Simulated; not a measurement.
**Moving the knobs of a GW run on SiO2 (P6_422)**

A base run on SiO2 (P6_422), then changed inputs.

Main program and level: unnamed code; G0W0 on LDA, plane waves, PAW; PAW set soft_1.

This is a report of a sequence of runs, with most program output left out.

### 1. The structure

The structure is hexagonal, space group P6_422 (No. 181). Conventional cell: a = 5.061 Å, b = 5.061 Å, c = 5.541 Å, α = 90.00°, β = 90.00°, γ = 120.00°. Nearest to Si lie 4 O at 1.61 Å. Nearest to O lie 2 Si at 1.61 Å. Farther neighbours and most contacts between anions are not listed.

As a file:

```cif
data_structure
_symmetry_space_group_name_H-M 'P 1'
_symmetry_Int_Tables_number 1
_cell_length_a 5.0605
_cell_length_b 5.0605
_cell_length_c 5.5414
_cell_angle_alpha 90.000
_cell_angle_beta 90.000
_cell_angle_gamma 120.000
_cell_volume 122.90
loop_
_atom_site_label
_atom_site_type_symbol
_atom_site_fract_x
_atom_site_fract_y
_atom_site_fract_z
_atom_site_occupancy
Si1 Si 0.00000 0.50000 0.33333 1
Si2 Si 0.50000 0.50000 0.66667 1
Si3 Si 0.50000 0.00000 0.00000 1
O4 O 0.58279 0.79139 0.83333 1
O5 O 0.79139 0.58279 0.50000 1
O6 O 0.79139 0.20861 0.16667 1
O7 O 0.41721 0.20861 0.83333 1
O8 O 0.20861 0.41721 0.50000 1
O9 O 0.20861 0.79139 0.16667 1
```

The cell and positions are those that the Materials Project relaxed with its own functionals (PBE, PBE+U or r2SCAN), kept fixed.

### 2. The base run: 6×6×2 mesh, 279 empty bands, screening to 100 eV, PAW set soft_1 files

G0W0 replaces the xc potential by the self-energy, built once from these orbitals. Only a window of levels is corrected, while the sums run over the empty bands that the input names. This step takes PAW set soft_1 files.

Contents of input.yaml:

```yaml
crystal:
  lattice:
    - [5.0605222284, 0.0, 0.0]
    - [-2.5302611142, 4.3825408062, 0.0]
    - [0.0, 0.0, 5.54135331]
  atoms:
    - { symbol: Si, position: [0.0, 0.5, 0.33333333] }
    - { symbol: Si, position: [0.5, 0.5, 0.66666667] }
    - { symbol: Si, position: [0.5, 0.0, 0.0] }
    - { symbol: O, position: [0.58278926, 0.79139463, 0.83333333] }
    - { symbol: O, position: [0.79139463, 0.58278926, 0.5] }
    - { symbol: O, position: [0.79139463, 0.20860537, 0.16666667] }
    - { symbol: O, position: [0.41721074, 0.20860537, 0.83333333] }
    - { symbol: O, position: [0.20860537, 0.41721074, 0.5] }
    - { symbol: O, position: [0.20860537, 0.79139463, 0.16666667] }
kpoints:
  mp_grid: { grid: [6, 6, 2] }
hamiltonian:
  xc: lda
  pseudopotentials: { kind: paw, paw: { folder: soft_1 }, xc_functional: pbe }
scf:
  occupations: { method: fixed }
gw:
  n_empty_bands: 279
  ecut_chi: 100
  qp_bands: [v3, c3]
  qp_kpoints: band_edges
  screening: { model: contour_deformation }
```

The run is started by

```sh
> dft run input.yaml --threads 2 --pin off --max-ram 92160MiB --backend cuda --events-out ev --progress --plain --runs-dir out --devices 1 --max-vram 13GiB
```

Wall time 16 s (1 × NVIDIA H100 80GB HBM3 (shared by 6 runs) with 2 threads of AMD EPYC 7R13 (Zen 3), shared host); peak memory 1.4 GiB; 20 s of CPU time.

Numbers from this step:

- bands summed: 303
- RPA ε∞ on this mesh (eigenvalues): 2.308, 2.308, 2.326
- plane waves in the screening matrix: 279
- q-points in the mesh: 72
- G0W0 gap on the mesh: 8.373 eV
- k of the valence top: 0, -0.5, 0
- k of the conduction bottom: 0, 0, 0
- starting gap on the mesh: 5.455 eV
- Z at the valence top: 0.8058
- Z at the conduction bottom: 0.8706
- least direct G0W0 gap on the computed points: 8.581 eV

The gap on the mesh goes from 5.45 eV to 8.37 eV, a correction of +2.92 eV. Between the two edge states, bare exchange in place of the xc potential would open the gap by 10.48 eV, and correlation takes back 7.56 eV.

### 3. Variant: potentials

Other atomic data (norm-conserving) test the pseudisation: the cutoff goes from 420 to 1142.88 eV, with the same valence electrons.

This step: G0W0 on LDA, plane waves, norm-conserving pseudopotentials.

input.yaml: that of step 2 with these lines changed.

```diff
@@ -19,3 +19,3 @@
   xc: lda
-  pseudopotentials: { kind: paw, paw: { folder: soft_1 }, xc_functional: pbe }
+  pseudopotentials: { kind: nc }
 scf:
```

It took 44 s on 1 × NVIDIA H100 80GB HBM3 (shared by 6 runs) with 2 threads; peak memory 2.1 GiB; 60 s of CPU time.

The G0W0 gap on the mesh is 8.451 eV.

Against the base:

| setting | base | variant |
| --- | --- | --- |
| files | PAW set soft_1 | norm-conserving |

```
                                    quantity  variant   base
                    starting gap on the mesh    5.502  5.455
                        G0W0 gap on the mesh    8.451  8.373
least direct G0W0 gap on the computed points    8.660  8.581
                        Z at the valence top    0.806  0.806
                  Z at the conduction bottom    0.871  0.871
```

### 4. Variant: potentials

This step: G0W0 on LDA, plane waves, PAW.

input.yaml: that of step 3 with these lines changed.

```diff
@@ -19,3 +19,3 @@
   xc: lda
-  pseudopotentials: { kind: nc }
+  pseudopotentials: { kind: paw, source: dft }
 scf:
```

It took 50 s on 1 × NVIDIA H100 80GB HBM3 (shared by 6 runs) with 2 threads; peak memory 1.9 GiB.

The G0W0 gap on the mesh is 8.392 eV.

Against the base:

```
setting            base   variant
  files  PAW set soft_1  hard PAW
```

```csv
quantity,variant,base
starting gap on the mesh,5.458,5.455
G0W0 gap on the mesh,8.392,8.373
least direct G0W0 gap on the computed points,8.597,8.581
Z at the valence top,0.806,0.806
Z at the conduction bottom,0.871,0.871
```

### 5. Variant: frequency model

A plasmon pole stands in for the full frequency dependence of the screening; this run shows what that costs in accuracy.

This step: G0W0 on LDA, plane waves, PAW; PAW set soft_1.

input.yaml: that of step 4 with these lines changed.

```diff
@@ -19,3 +19,3 @@
   xc: lda
-  pseudopotentials: { kind: paw, source: dft }
+  pseudopotentials: { kind: paw, paw: { folder: soft_1 }, xc_functional: pbe }
 scf:
@@ -27,2 +27,2 @@
   qp_kpoints: band_edges
-  screening: { model: contour_deformation }
+  screening: { model: godby_needs }
```

Elapsed: 37 s, on 1 × NVIDIA H100 80GB HBM3 (shared by 6 runs) with 2 threads; peak memory 1.9 GiB.

The G0W0 gap on the mesh is 8.351 eV.

Against the base:

```csv
setting,base,variant
frequency model,contour deformation,plasmon pole
```

```csv
quantity,variant,base
starting gap on the mesh,5.455,5.455
G0W0 gap on the mesh,8.351,8.373
least direct G0W0 gap on the computed points,8.559,8.581
Z at the valence top,0.813,0.806
Z at the conduction bottom,0.874,0.871
```

### 6. Summary of results

```json
{"base": "8.37 eV, 16 s", "potentials": "8.39 eV, 50 s", "frequency model": "8.35 eV, 37 s"}
```

What this shows: Potentials: the gap moves by +0.08 eV and the time by a factor of 2.7 (the plane-wave cutoff goes from 420 to 1142.88 eV). Potentials: the gap moves by +0.02 eV and the time by a factor of 3.1 (the plane-wave cutoff goes from 420 to 930 eV). Frequency model: the gap moves by −0.02 eV and the time by a factor of 2.3. All runs here use a coarse mesh and modest cutoffs; they test settings and are not final values. The 6×6×2 mesh is coarse for this cell (its supercell is 11 Å along the shortest edge). The RPA ε∞ on it, from the LDA start, is 2.31 and 2.33; such meshes misread the long-range screening, most where the gap is narrow.

[Paths, hosts, dates, memory and timing lines, banners, echoed tables and standing remarks are left out of the program output.]

[Logs are printed without paths, hosts, clocks, repeated set-up lines and the standing remarks that a program may print on its own settings, such as how far it seeks lower states.]

[Runs of the session that timed out or met a known fault of the program may be left out.]

[Cells called generated may have been cut or substituted from an entry of the Crystallography Open Database or the Materials Project.]

[Hosts, paths, dates, database ids (printed as entryN), source tags and the programs' standing remarks are cut or masked in the printed files.]
